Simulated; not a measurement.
System: MgO (Periclase), space group Fm-3m.

```
Mg O
1.0
     0.00000    2.08032    2.08032
     2.08032    0.00000    2.08032
     2.08032    2.08032    0.00000
Mg O
1 1
Direct
  0.00000 0.00000 0.00000
  0.50000 0.50000 0.50000
```

Level of theory: DFT LDA, scalar-relativistic, plane waves, PAW; PAW set soft_1. Run with cutoff 420 eV, 12×12×12 k-mesh, fixed occupations, search for lower states off, third order supercell 3×3×3, pair cutoff 3.092 Å, distances inside cutoff 2, atoms in the supercell 54, q-mesh of the transport sums 15×15×15, isotopes natural, dipole term asked on, 6×6×6 q-mesh, PAW set soft 1. The conductivities include the coherence part between close branches; the shares for grains, isotopes, branches and paths are of the relaxation-time populations alone. Cubic couplings among atoms farther apart than the pair cutoff are dropped, and neither the cutoff nor the q-mesh was shown to be converged here.

The database entry behind the starting cell differs from later determinations by our own check (about 0.1 % long), so it need not match the best structure at ambient conditions.

Question: Give the C_V, S against temperature at this level of theory.

At high temperature every mode holds k_B, so the heat capacity tends to 3R = 24.94 J/(mol K) a mole of atoms; it reaches 24.20 at 1000 K. The C_V, S is 18.3 J/mol-atom/K at 300 K (C_V); 13.4 J/mol-atom/K at 300 K (S).

Table of C_V, S by temperature; values in J/mol-atom/K:

```
temperature (K)    C_V      S
              0      0      0
             50  0.412  0.117
            100   3.85   1.26
            150   8.94   3.78
            200   13.2   6.97
            250   16.2   10.3
            300   18.3   13.4
            350   19.8   16.3
            400   20.8   19.1
            450   21.6   21.6
            500   22.2   23.9
            550   22.6   26.0
            600   23.0   28.0
            650   23.2   29.8
            700   23.5   31.6
            750   23.7   33.2
            800   23.8   34.7
            850   23.9   36.2
            900   24.0   37.5
            950   24.1   38.8
           1000   24.2   40.1
```

Measured cost of this study's runs, whether or not they are used above (LDA, MgO, cutoff 420 eV), all on 1 × NVIDIA GB200 (shared by up to 2 runs) with 18 threads of Arm Neoverse V2, shared host:

| run | atoms | k-mesh | q-mesh | third-order supercell | dense mesh | wall time |
| --- | --- | --- | --- | --- | --- | --- |
| SCF | 2 | 8×8×8 | – | – | – | 0.85 s |
| cell relaxation | 2 | 10×10×10 | – | – | – | 5.4 s |
| cell relaxation | 2 | 12×12×12 | – | – | – | 2.1 s |
| finite-displacement phonons and thermal conductivity | 2 in the unit cell | 12×12×12 | 6×6×6 | 3×3×3 | 15×15×15 | 2.7 min |

[Logs are printed without paths, hosts, clocks, repeated set-up lines and the standing remarks that a program may print on its own settings, such as how far it seeks lower states.]

[Hosts, paths, dates, database ids (printed as entryN), source tags and the programs' standing remarks are cut or masked in the printed files.]

[A step with changed settings may run another functional than the one named; its input shows which.]
